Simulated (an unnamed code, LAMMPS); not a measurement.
# Squeezing and shearing glassy 68SiO2-14MgO-11ZnO-7BaO (mol %) (75 atoms): runs compared

How stiff is glassy 68SiO2-14MgO-11ZnO-7BaO (mol %) (75 atoms), and how do its levels respond to strain?

Computed with the unnamed code: Kohn-Sham DFT, PBE, PAW (set soft_2), plane waves.

## 1. The cell as built

The cell holds 75 atoms: 19 Si, 4 Mg, 3 Zn, 2 Ba and 47 O. Cell: a = 10.675 Å, b = 10.675 Å, c = 10.675 Å, α = 90.0°, β = 90.0°, γ = 90.0°. 75 atoms (19 Si, 4 Mg, 3 Zn, 2 Ba, 47 O) placed at random at 2.53 g/cm³, melted at 4000 K for 10 ps at fixed volume with the Morse and Coulomb pair potential with partial charges (Pedone, Malavasi, Menziani, Cormack and Segre, J. Phys. Chem. B 110, 11780 (2006)). Quenched from 4000 K to 300 K at 25 K/ps and fixed volume, held 5 ps, then minimised at fixed cell.

Limits known from the start: The quench rate of 25 K/ps far exceeds what a furnace or splat quench reaches, so expect more defects and frozen-in strain than in a real sample. The starting topology of bonds comes from the classical model, and needn't be the one that DFT or experiment would give. The Brillouin zone is sampled at Γ only. Spin–orbit coupling is left out, which matters for the levels of the heavy elements.

## 2. The reference run

The reference is a single point at the end of the relaxation.

Every strained cell starts from the geometry of this run, and its atoms are relaxed with the cell held.

Its input, with most atom lines left out:

```yaml
crystal:
  lattice:
    - [10.52751, 0.17725, -0.12955]
    - [0.17725, 10.548, -0.0784]
    - [-0.12955, -0.0784, 9.90881]
  atoms:
    - { symbol: Si, position: [0.40755, 0.36575, 0.14965] }
    - { symbol: Si, position: [0.24747, 0.7478, 0.91778] }
    - { symbol: Si, position: [0.1406, 0.95826, 0.44889] }
    - { symbol: Si, position: [0.18607, 0.50189, 0.30935] }
    - { symbol: Si, position: [0.88186, 0.2325, 0.9394] }
    - { symbol: Si, position: [0.5656, 0.41473, 0.62017] }
    - { symbol: Si, position: [0.02318, 0.64301, 0.73522] }
    [... atom lines 8 to 75 left out ...]
kpoints:
  mp_grid: { grid: [1, 1, 1] }
hamiltonian:
  xc: pbe
scf:
  occupations: { method: fermi_dirac, width: 0.025 }
output:
  forces: true
  stress: true
  populations: true
  dos:
    method: { smearing: { sigma: 0.15 } }
    de: 0.1
    projected: { site_lists: { Ba: [Ba], Mg: [Mg], O: [O], Si: [Si], Zn: [Zn] } }
  eigenvalues: true
  write_density: true
  write_potential: true
  volumetric_format: npy
```

| Quantity | Value |
| --- | --- |
| free energy per atom | -911.7432 eV/atom |
| r.m.s. force component | 0.00889 eV/Å |
| pressure | -0.01843 GPa |

Filled and empty levels are parted by 3.55 eV (at Γ alone); a semilocal functional tends to put such gaps too low. In a disordered cell it changes from sample to sample, and tail or defect levels can set it.

## 3. The runs

Each row is one run, on 4 threads of AMD EPYC 7B13 (Zen 3), shared host. The free energy is the program's total, comparable only between runs with the same functional, potentials and atoms.

| run | atoms | outcome | ionic steps, all passes | free energy (eV) | time | host memory (GiB) |
| --- | --- | --- | --- | --- | --- | --- |
| Single point at the start | 75 | converged | - | -68375.616 | 7.7 s | 1.5 |
| Cell and atoms relaxed | 75 | converged | 30 | -68380.737 | 4.2 min | 1.5 |
| Single point at the relaxed geometry | 75 | converged | - | -68380.737 | 13 s | 1.4 |
| Volume -3 % | 75 | converged | 22 | -68380.882 | 3.1 min | 1.4 |
| Volume +3 % | 75 | converged | 7 | -68380.587 | 64 s | 1.5 |
| Volume -6 % | 75 | converged | 27 | -68380.547 | 3.5 min | 1.4 |
| Volume +6 % | 75 | converged | 15 | -68380.237 | 2.2 min | 1.5 |
| Volume -10 % | 75 | converged | 29 | -68379.470 | 3.8 min | 1.4 |
| Stretched by 1 % along x | 75 | converged | 7 | -68380.700 | 56 s | 1.5 |
| Compressed by 1 % along x | 75 | converged | 5 | -68380.704 | 39 s | 1.4 |
| Sheared by 2 % in xy | 75 | converged | 7 | -68380.689 | 50 s | 1.4 |

In some runs the program notes that the exchange-correlation potential is rough where the density is thin and the SCF threshold is loose for the stress.

## 4. Pressure against volume

Atoms are relaxed at each volume, in the scaled cell.

```
volume change (%)  volume (Å³/atom)  energy change (meV/atom)  pressure (GPa)  largest move on relaxing (Å)  bonds  gap (eV)
              -10            13.197                     16.89            4.12                          0.81    124                3.70
               -6            13.784                      2.54            2.43                          0.93    124                3.43
               -3            14.224                     -1.94            0.77                          0.92    121                3.39
               +0            14.664                      0.00           -0.02                             -    118                3.55
               +3            15.103                      2.00           -1.42                          0.14    117                3.45
               +6            15.543                      6.66           -2.38                          0.44    117                3.35
```

## 5. Uniaxial strain and shear

Stress (GPa, compression positive) less that of the relaxed cell, atoms relaxed:

```csv
strain,xx,yy,zz,xy,energy change (meV/atom)
stretched by 1 % along x,-0.951,-0.247,-0.283,-0.009,0.50
compressed by 1 % along x,1.041,0.332,0.406,0.008,0.44
sheared by 2 % in xy,-0.030,0.056,-0.162,-0.694,0.64
```

## 6. What came out

The bulk modulus, from the slope of pressure against ln V over the three points nearest the relaxed volume, is 36.5 GPa; between neighbouring points the slope runs 39, 53, 26, 48 and 33 GPa from the smallest volume up, without a steady fall, so no pressure derivative is given, and the cell yields more easily when compressed beyond -6 %. The count of bonds runs from 117 to 124 over the series, so at some points contacts cross the cutoffs. At -10 %, -6 % and -3 % some atom moved by over 0.5 Å on relaxing, so those points may sit in another local minimum. At -3 % the energy lies below that of a less strained cell, so the structure found a lower minimum there. The curvature of the energy over the same three points gives 0.752 GPa instead, so stress and energy disagree and the modulus is uncertain by that much. The gap goes from 3.70 eV at the smallest volume to 3.35 eV at the largest, not monotonically (lowest 3.35, highest 3.70 eV), on the run's k-points. In the Cartesian axes of the cell, finite differences give C11 = 99.6, C12 = 29.0, C13 = 34.4 and C66 = 34.7 GPa (the shear of 2 % is the engineering strain, εxy = 0.01). The mean of C11, C12 and C13, which equals the bulk modulus in a cubic or isotropic solid, is 54.4 GPa: it lies 49 % over the bulk modulus from the volumes. For an isotropic solid C66 would equal (C11 − C12)/2 = 35.3 GPa; so small a sample needn't be isotropic, and C66 rests on one shear. With the bulk modulus and C66 as K and G, Young's modulus would be about 79 GPa and Poisson's ratio 0.14.

**Limits.** Strains are finite and relaxations stop at the force tolerance of the input, which can leave moduli too stiff; they are those of a static cell at zero temperature. Volumes are changed with the cell's shape held, so in an anisotropic solid the modulus lies over the one under free hydrostatic load. The program notes that the SCF threshold of the relaxations is loose for the stress.

The DFT runs together took 21 min of wall time.

[Logs are printed without paths, hosts, clocks, repeated set-up lines and the standing remarks that a program may print on its own settings, such as how far it seeks lower states.]

[Hosts, paths, dates, database ids (printed as entryN), source tags and the programs' standing remarks are cut or masked in the printed files.]
